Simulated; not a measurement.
**V_O in ThSiO4 (I4_1/amd): charge-transition levels and formation energies**

Aim: at which Fermi levels does V_O in ThSiO4 (I4_1/amd) change its charge? The model is a cell of 48 host atoms with 1 O taken out.

Main program and level: unnamed code; place-levels on r2SCAN runs: charge-transition levels and formation energies with image-charge correction and potential alignment at the atomic sites.

### Step 1. The starting structure

The cell holds 47 atoms: 8 Th, 8 Si and 31 O. Its edges and angles: a = 9.549 Å, b = 9.549 Å, c = 10.113 Å, α = 58.0°, β = 58.0°, γ = 64.0°. It derives from ThSiO4 (space group I4_1/amd). Nearest the centre at fractional (0.494, 0.671, 0.506): Si11 at 1.64 Å, Th6 at 2.38 Å, Th4 at 2.47 Å, O30 at 2.52 Å, O33 at 2.75 Å, O46 at 2.75 Å, O42 at 2.86 Å, O20 at 3.07 Å.

Screening for the image-charge correction: ε∞ = (3.70, 3.70, 3.93), ε0 = (14.53, 14.53, 12.47), computed on the host (DFPT, PBEsol, on the r2SCAN cell), and a cell off the functional's own equilibrium shifts the ionic part.

The cell's shortest repeat is 9.5 Å.

### Step 2. The runs of each charge state

Levels follow from differences of total energies between charge states, each relaxed by itself.

Each atom starts 0.08 Å or so off its site in a random direction: a symmetric start keeps its symmetry, and would miss off-centre moves and Jahn–Teller distortions. Forces are taken at the zone centre alone. The cell holds 1 electron more than the neutral one, with a uniform background that keeps it neutral on the whole. The electron count is odd, so at least one spin is unpaired; this run locks the moment at 1 μB.

The sampling was tested on the host first: at the k-points planned (1x1x1 Gamma-centred) its energy lies 0.000 eV an atom from the dense-mesh value, under the bound of 0.02 eV set for this test; that bounds the host's error, not the defect's.

One of the inputs; charge, spin and start change from state to state.

qm1_M1.relax/input.yaml reads:

```yaml
crystal:
  lattice:
    - [0.0, 7.1510808, 6.32788524]
    - [7.1510808, 0.0, 6.32788524]
    - [7.1510808, 7.1510808, 0.0]
  atoms:
    - { symbol: Th, position: [0.0, 0.0, 0.5] }
    - { symbol: Th, position: [0.25, 0.25, 0.75] }
    - { symbol: Th, position: [0.5, 0.5, 0.0] }
[... 1 atom line left out ...]
    - { symbol: Th, position: [0.125, 0.625, 0.375] }
[... 1 atom line left out ...]
    - { symbol: Th, position: [0.625, 0.125, 0.875] }
[... 4 atom lines left out ...]
    - { symbol: Si, position: [0.75, 0.75, 0.75] }
[... 1 atom line left out ...]
    - { symbol: Si, position: [0.375, 0.875, 0.125] }
    - { symbol: Si, position: [0.625, 0.125, 0.375] }
    - { symbol: Si, position: [0.875, 0.375, 0.625] }
    - { symbol: O, position: [0.24447616, 0.42069318, 0.25552384] }
[... 3 atom lines left out ...]
    - { symbol: O, position: [0.11947616, 0.79569318, 0.70430682] }
[... 2 atom lines left out ...]
    - { symbol: O, position: [0.86947616, 0.54569318, 0.45430682] }
[... 1 atom line left out ...]
    - { symbol: O, position: [0.29569318, 0.61947616, 0.88052384] }
    - { symbol: O, position: [0.54569318, 0.86947616, 0.13052384] }
[... 3 atom lines left out ...]
    - { symbol: O, position: [0.67069318, 0.49447616, 0.32930682] }
[... 2 atom lines left out ...]
    - { symbol: O, position: [0.32930682, 0.50552384, 0.49447616] }
    - { symbol: O, position: [0.57930682, 0.75552384, 0.74447616] }
[... 1 atom line left out ...]
    - { symbol: O, position: [0.20430682, 0.88052384, 0.29569318] }
[... 1 atom line left out ...]
    - { symbol: O, position: [0.70430682, 0.38052384, 0.79569318] }
[... 1 atom line left out ...]
    - { symbol: O, position: [0.13052384, 0.45430682, 0.86947616] }
[... 1 atom line left out ...]
    - { symbol: O, position: [0.63052384, 0.95430682, 0.36947616] }
[... 2 atom lines left out ...]
    - { symbol: O, position: [0.25552384, 0.07930682, 0.42069318] }
    - { symbol: O, position: [0.50552384, 0.32930682, 0.67069318] }
    - { symbol: O, position: [0.75552384, 0.57930682, 0.92069318] }
  supercell: [1, 1, 1]
  defects: [{ vacancy: 17 }]
total_charge: -1
basis:
  ecutwfc: 500
  xc_grid: 2
hamiltonian:
  xc: r2scan
kpoints:
  mp_grid: { grid: [1, 1, 1] }
magnetization:
  spin_polarized: true
  initial_magnetization: 1
  spin_locking: { lock_magnetization: hard }
scf:
  occupations: { method: fixed }
  max_iter: 60
output:
  forces: true
  charged_corrections: { epsilon: [3.7, 3.7, 3.93], static_epsilon: [14.53, 14.53, 12.47] }
relax:
  f_tol: 0.03
  max_steps: 80
  random_displacement: { amplitude: 0.08, seed: 8124 }
checkpoint:
  write: "../qm1_M1.relax.run"
  compress: false
  write_wavefunctions: true
  write_every: 100000
```

Started as:

```sh
$ dft run input.yaml --threads 4 --pin off --max-ram 7536MiB --backend cpu --events-out ev --progress --plain --runs-dir out
```

The run of this state that the levels use, under r2SCAN:

qm1_M1.point/input.yaml reads:

```yaml
crystal:
  checkpoint: "../qm1_M1.relax.run"
  host: checkpoint
total_charge: -1
basis:
  ecutwfc: 500
  xc_grid: 2
hamiltonian:
  xc: r2scan
kpoints:
  mp_grid: { grid: [1, 1, 1] }
magnetization:
  spin_polarized: true
  initial_magnetization: 1
  spin_locking: { lock_magnetization: hard }
scf:
  occupations: { method: fermi_dirac, width: 0.01 }
  max_iter: 60
output:
  forces: true
  eigenvalues: true
  charged_corrections:
    epsilon: [3.7, 3.7, 3.93]
    static_epsilon: [14.53, 14.53, 12.47]
    defect_position: [0.494476, 0.670693, 0.505524]
  eigenstates: { localisation: true }
  populations: true
  efg: {}
checkpoint:
  read: "../qm1_M1.relax.run"
  write: "../qm1_M1.point.run"
  compress: false
  write_wavefunctions: false
  write_every: 100000
```

Relaxations under r2SCAN at the zone centre alone; times on 4 threads of Arm Neoverse V1, shared host:

```tsv
charge	moment (μB)	occupations	outcome	steps	largest displacement against the far atoms (Å)	time
−1	1	fixed	converged	9	0.24	3.2 min
0	0	fixed	converged	7	0.19	47 s
+1	1	fixed	converged	5	0.10	87 s
+2	0	fixed	not converged	-	-	35 s
+2	0	fermi-dirac	converged	10	0.75	72 s
+2	2	fixed	converged	7	0.13	2.5 min
```

Single points under r2SCAN at the zone centre alone; times on 4 threads of Arm Neoverse V1, shared host:

```tsv
charge	moment (μB)	occupations	outcome	time
−1	1	fermi-dirac	converged	22 s
0	0	fermi-dirac	converged	5.8 s
+1	1	fermi-dirac	converged	21 s
+2	0	fermi-dirac	converged	6 s
+2	2	fermi-dirac	converged	31 s
```

Distances (Å) from the ideal centre to the nearest atoms after relaxation with r2SCAN:

```tsv
charge	moment (μB)	1.	2.	3.	4.	5.	6.
−1	1	Si 1.43	Th 2.27	Th 2.42	O 2.44	O 2.70	O 2.81
0	0	Si 1.46	Th 2.38	O 2.49	Th 2.51	O 2.73	O 2.74
+1	1	Si 1.73	Th 2.44	O 2.49	Th 2.56	O 2.77	O 2.77
+2	0	Si 2.37	Th 2.50	O 2.51	Th 2.60	O 2.80	O 2.86
+2	2	Si 1.73	Th 2.43	O 2.51	Th 2.57	O 2.77	O 2.77
```

### Step 3. Levels against the band edges, r2SCAN

A charged cell interacts with its images and the background, and its potential has another zero than the host's. place-levels removes the first by a point-charge model, screened by the static dielectric constant since the ions have relaxed around the charge, and the second by comparing potentials at atoms far from the defect.

The host is a run of the defect-free crystal in the same cutoffs, grids and k-points, so that basis and sampling errors cancel in part in the differences. Its band edges come from a run of the primitive cell that searches the zone for them. Chemical potentials are energies per atom of O (O2 molecule), run with the same functional and cutoff.

levels.point.yaml reads:

```yaml
host:
  run: host.point.run
  levels_from: { run: edges.point.run }
states: [qm1_M1.point.run, q0.point.run, qp1_M1.point.run, qp2.point.run, qp2_M2.point.run]
geometry_from:
  qm1_M1.point.run: qm1_M1.relax.run
  q0.point.run: q0.relax.run
  qp1_M1.point.run: qp1_M1.relax.run
  qp2.point.run: qp2.relax_smeared.run
  qp2_M2.point.run: qp2_M2.relax.run
  host.point.run: host.relax.run
chemical_potentials:
  O:
    energy: -565.983079
    dataset: "<sha256 of the dataset>"
epsilon: [3.7, 3.7, 3.93]
static_epsilon: [14.53, 14.53, 12.47]
vertical:
  - { from: qm1_M1.point.run, to: qm1_M1.point_neutral.run }
  - { from: qp1_M1.point.run, to: qp1_M1.point_neutral.run }
  - { from: qp2.point.run, to: qp2.point_neutral.run }
  - { from: qp2_M2.point.run, to: qp2_M2.point_neutral.run }
```

Started as:

```sh
$ dft place-levels levels.point.yaml -- --threads 4 --pin off --max-ram 7536MiB
```

Numbers of over 12 decimals in the logs are rounded to 6 here.

Output:

```text
[... repeated set-up lines and file paths are left out, and long positions are rounded to six places ...]
(+2/+1) 1.634 eV above the valence edge, 3.981 eV under the conduction edge
(+1/0) 2.338 eV above the valence edge, 3.278 eV under the conduction edge
(0/-1) 5.485 eV above the valence edge, 0.131 eV under the conduction edge
formation energy of charge +2: +2.267 eV with the Fermi level at the valence edge
formation energy of charge +1: +3.902 eV with the Fermi level at the valence edge
formation energy of charge 0: +6.240 eV with the Fermi level at the valence edge
formation energy of charge -1: +11.724 eV with the Fermi level at the valence edge
vertical -1 to 0: no energy, since no alignment is typed
  the change from vertical[0].from (qm1_M1.point.run) to vertical[0].to (qm1_M1.point_neutral.run): by its potential at epsilon [3.7, 3.7, 3.93] it stands at 0.533 0.734 0.509, with an rms radius of about 1.8 Å (1.2 0.9 1.0 Å across the planes of the cell's [...]
vertical +1 to 0: no energy, since no alignment is typed
  the change from vertical[1].from (qp1_M1.point.run) to vertical[1].to (qp1_M1.point_neutral.run): by its potential at epsilon [3.7, 3.7, 3.93] it stands at 0.498 0.636 0.501, with an rms radius of about 1.4 Å (0.7 0.9 0.7 Å across the planes of the cell's [...]
vertical +2 to 0: no energy, since no alignment is typed
  the change from vertical[2].from (qp2.point.run) to vertical[2].to (qp2.point_neutral.run): by its potential at epsilon [3.7, 3.7, 3.93] it stands at 0.507 0.660 0.493, with an rms radius of about 2.2 Å (1.1 1.5 1.1 Å across the planes of the cell's [...]
vertical +2 to 0: no energy, since no alignment is typed
  the change from vertical[3].from (qp2_M2.point.run) to vertical[3].to (qp2_M2.point_neutral.run): by its potential at epsilon [3.7, 3.7, 3.93] it stands at 0.513 0.645 0.490, with an rms radius of about 3.0 Å (1.7 1.9 1.7 Å across the planes of the cell's [...]
  edges by r2scan of host.levels_from (edges.point.run), its mesh sampled to repeats of 35.79 Å (the valence edge +0.072 eV and the conduction edge +0.002 eV from those of the host's own run), gap 5.616 eV; the host is sampled to repeats of 9.55 Å
  the defect's cells are sampled to repeats of 9.55 Å, like sampling
  charge +2: -128800.8139 eV with its correction of +0.822 eV, at epsilon [14.53, 14.53, 12.47], aligned at sites: +0.0627 eV, mean over 15 atomic sites at or beyond 4.77 Å from the defect at [0.4945, 0.6707, 0.5055], with +0.147389 for the charge's moments [...]
  charge +1: -128791.9186 eV with its correction of +0.121 eV, at epsilon [14.53, 14.53, 12.47], aligned at sites: -0.0534 eV, mean over 15 atomic sites at or beyond 4.77 Å from the defect at [0.4945, 0.6707, 0.5055], with +0.051398 for the charge's moments [...]
  charge 0: +0.000 eV for its dipole among its images, +0.128 omitted
  charge -1: -128769.5744 eV with its correction of +0.342 eV, at epsilon [14.53, 14.53, 12.47], aligned at sites: -0.1682 eV, mean over 15 atomic sites at or beyond 4.77 Å from the defect at [0.4945, 0.6707, 0.5055], with -0.036289 for the charge's moments [...]
  charge +2: states[4] (qp2_M2.point.run) stands 1.980 eV higher, with a moment of 2.00 μB against 0.00
  of states[3] (qp2.point.run): it parts from the run at its places by a charge that spreads by about 1.5 Å along one vector (1.4 Å or more is wide), by its potential at epsilon [3.7, 3.7, 3.93], taken for that of held ions (one typed too small widens it), [...]
  of states[2] (qp1_M1.point.run): its only k-point is the zone centre, where a defect's energies can be off by tenths of an eV or more: see "From the zone centre to a mesh" in the quickstart; [...]
  of states[1] (q0.point.run): its only k-point is the zone centre, where a defect's energies can be off by tenths of an eV or more: see "From the zone centre to a mesh" in the quickstart; [...]
  of states[0] (qm1_M1.point.run): its only k-point is the zone centre, where a defect's energies can be off by tenths of an eV or more: see "From the zone centre to a mesh" in the quickstart; [...]
  of states[4] (qp2_M2.point.run): it parts from the run at its places by a charge that spreads by about 1.9 Å along one vector (1.4 Å or more is wide), by its potential at epsilon [3.7, 3.7, 3.93], taken for that of held ions (one typed too small widens it), [...]
  of vertical[0].from (qm1_M1.point.run): its only k-point is the zone centre, where a defect's energies can be off by tenths of an eV or more: see "From the zone centre to a mesh" in the quickstart; stability_check_not_made
  of vertical[0].to (qm1_M1.point_neutral.run): its only k-point is the zone centre, where a defect's energies can be off by tenths of an eV or more: see "From the zone centre to a mesh" in the quickstart
  of vertical[1].from (qp1_M1.point.run): its only k-point is the zone centre, where a defect's energies can be off by tenths of an eV or more: see "From the zone centre to a mesh" in the quickstart; [...]
  of vertical[1].to (qp1_M1.point_neutral.run): its only k-point is the zone centre, where a defect's energies can be off by tenths of an eV or more: see "From the zone centre to a mesh" in the quickstart; [...]
  of vertical[2].from (qp2.point.run): its only k-point is the zone centre, where a defect's energies can be off by tenths of an eV or more: see "From the zone centre to a mesh" in the quickstart; [...]
  of vertical[2].to (qp2.point_neutral.run): its only k-point is the zone centre, where a defect's energies can be off by tenths of an eV or more: see "From the zone centre to a mesh" in the quickstart; [...]
  of vertical[3].from (qp2_M2.point.run): its only k-point is the zone centre, where a defect's energies can be off by tenths of an eV or more: see "From the zone centre to a mesh" in the quickstart; [...]
  of vertical[3].to (qp2_M2.point_neutral.run): its only k-point is the zone centre, where a defect's energies can be off by tenths of an eV or more: see "From the zone centre to a mesh" in the quickstart; [...]
```

Run time: 0.53 s. Hardware: 4 threads of Arm Neoverse V1, shared host.

Levels between the charges placed, in eV above the valence top:

```tsv
	gap (eV)	(+2/+1)	(+1/0)	(0/−1)
r2SCAN	5.62	1.63	2.34	5.48
```

Corrections by state:

```tsv
charge	moment (μB)	image terms and alignment (eV)	band filling (eV)	ε used	over the lowest of its charge, as the program ranks them, band filling apart (eV)
+2	0.0	0.822	-	principal values (12.47, 14.53, 14.53)	0.000
+1	1.0	0.121	-	principal values (12.47, 14.53, 14.53)	0.000
0	0.0	0.000	-	-	0.000
−1	1.0	0.342	-	principal values (12.47, 14.53, 14.53)	0.000
+2	2.0	0.286	-	principal values (12.47, 14.53, 14.53)	1.980
```

The charged structures listed were also run neutral, and place-levels reads from each pair, by the potential or the spins, how wide the charge is by which they differ; that can be the carrier of either run.

```tsv
charge	rms radius (Å)	spread where it is widest against the cell (Å)	wide from (Å)	reading
+2	2.2	1.55	1.37	wide
+1	1.4	0.88	1.37	narrow
−1	1.8	1.22	1.37	narrow
```

The neutral runs of these pairs need not share the spin of the lowest neutral state, and very wide values only mean spread over the cell.

From the program's caveats on the states, each cut to its opening words:

- charge +2: it parts from the run at its places by a charge that spreads by about 1.5 Å along one vector (1.4 Å or more is wide), by its potential at epsilon [3.7, 3.7, [...]
- charge +2, +1 (1 μB), 0, −1 (1 μB), +2 (2 μB): its only k-point is the zone centre, where a defect's energies can be off by tenths of an eV or more
- charge +2: its alignment with the host at atomic sites is doubtful: the mean over the far sites moves by +0.0596 eV from their farther parts to their nearer, more than [...]
- charge +2: the far atoms show a dipole or second moment of the defect's charge, for which the correction takes or leaves out 12.81 eV: further moments aren't read, and [...]
- charge +2: its displacements don't fall off away from the defect: farther atoms stand 0.035 Å off the host's places
- charge +1 (1 μB): the far atoms show a dipole or second moment of the defect's charge, for which the correction takes or leaves out 1.937 eV: further moments aren't read, and [...]
- charge +1 (1 μB): its displacements don't fall off away from the defect: farther atoms stand 0.022 Å off the host's places
- charge +1 (1 μB), −1 (1 μB), +2 (2 μB): flagged: stability check not made
- charge 0: the far atoms show a dipole or second moment of the defect's charge, for which the correction takes or leaves out 0.128 eV: further moments aren't read, and [...]
- charge −1 (1 μB): the far atoms show a dipole or second moment of the defect's charge, for which the correction takes or leaves out 0.74 eV: further moments aren't read, and the [...]
- charge +2 (2 μB): it parts from the run at its places by a charge that spreads by about 1.9 Å along one vector (1.4 Å or more is wide), by its potential at epsilon [3.7, 3.7, [...]
- charge +2 (2 μB): the far atoms show a dipole or second moment of the defect's charge, for which the correction takes or leaves out 1.762 eV: further moments aren't read, and [...]
- charge +2 (2 μB): its displacements don't fall off away from the defect: farther atoms stand 0.036 Å off the host's places
- charge +2 (2 μB): its moments are held at its close (magnetization.spin_locking), by a field of 0.747 eV a Bohr magneton, and its energy and levels are of the state that this [...]

Chemical potentials of the elements' reference phases, run alike. Formation energy by charge state (elemental references; gap 5.62 eV):

```tsv
charge	at valence top (eV)	at conduction bottom (eV)	correction included (eV)
+2	2.27	13.50	0.82
+1	3.90	9.52	0.12
0	6.24	6.24	0.00
−1	11.72	6.11	0.34
```

```
Fermi level (eV)  lowest formation energy (eV)
            0.00                          2.27
            0.51                          3.29
            1.02                          4.31
            1.53                          5.33
            2.04                          5.94
            2.55                          6.24
            3.07                          6.24
            3.58                          6.24
            4.09                          6.24
            4.60                          6.24
            5.11                          6.24
            5.62                          6.11
```

### Step 4. Another choice

In this try the input is made faulty on purpose, to show what that does.

Another version of the file is tried.

levels.try0.yaml is levels.point.yaml with these lines changed:

```diff
-  run: host.point.run
+  run: qm1_M1.point.run
```

Started as:

```sh
$ dft place-levels levels.try0.yaml -- --threads 4 --pin off --max-ram 7536MiB
```

Output:

```text
Error: geometry_from (host.point.run): no state or end of a change is of that run, nor, for geometry_from, the host
```

It took 0.01 s on 4 threads of Arm Neoverse V1, shared host.

The change: a defect cell named as host.

No levels were formed: the file was rejected.

### Step 5. Summary of results

| Item | Value |
| --- | --- |
| gap of the host | 5.62 eV (r2SCAN) |
| level (plus 2/plus 1) | 1.63 eV above the valence top |
| level (plus 1/0) | 2.34 eV above the valence top |
| level (0/minus 1) | 5.48 eV above the valence top |
| lowest of the charges placed, just above the valence top (0.02 eV) | +2 |
| lowest of the charges placed, just below the conduction bottom (0.02 eV) | −1 |
| lowest formation energy at mid-gap of the charges run, elemental references | 6.24 eV |

What this shows: Of the charges placed (−1, 0, +1 and +2), the lowest changes at 1.63 eV (+2/+1), 2.34 eV (+1/0) and 5.48 eV (0/−1) above the valence top, in a gap of 5.62 eV. (0/−1) lies nearer to a band edge than the share of the finite-size correction in it (0.34 eV), and that correction holds for a localised charge alone. (0/−1) lies 0.13 eV from a band edge, less than the doubt on such levels. Charges above +2 and below −1 were not placed, so these runs say nothing of levels that involve them. States placed: +2 at 0 μB and 2 μB; +1 at 1 μB; 0 at 0 μB; −1 at 1 μB. Other spin states or structures, where not listed, weren't placed. The program doubts the alignment of potentials for at least one state, a sign that the cell is small. What this leaves open: sampling at the zone centre alone can move energies of charged and open-shell states by tenths of an eV or more in cells of this size; r2SCAN makes the gap too small and tends to spread out bound carriers; where a gas molecule sets a chemical potential or the host's formation energy, its binding is uncorrected; spin–orbit coupling, which can matter with heavy atoms, is left out.

[Logs are printed without paths, hosts, clocks, repeated set-up lines and the standing remarks that a program may print on its own settings, such as how far it seeks lower states.]

[Hosts, paths, dates, database ids (printed as entryN), source tags and the programs' standing remarks are cut or masked in the printed files.]

[Where a table of states has a column of steps, it counts the stored structures, which are thinned; the runs took as many ionic steps or more.]

[A defect's name tells the site on which it was built; relaxed atoms can leave that site.]

[For some hosts the program warned that the k-mesh of the response run may be too coarse for force constants and the static dielectric constant; such warnings are not shown here.]
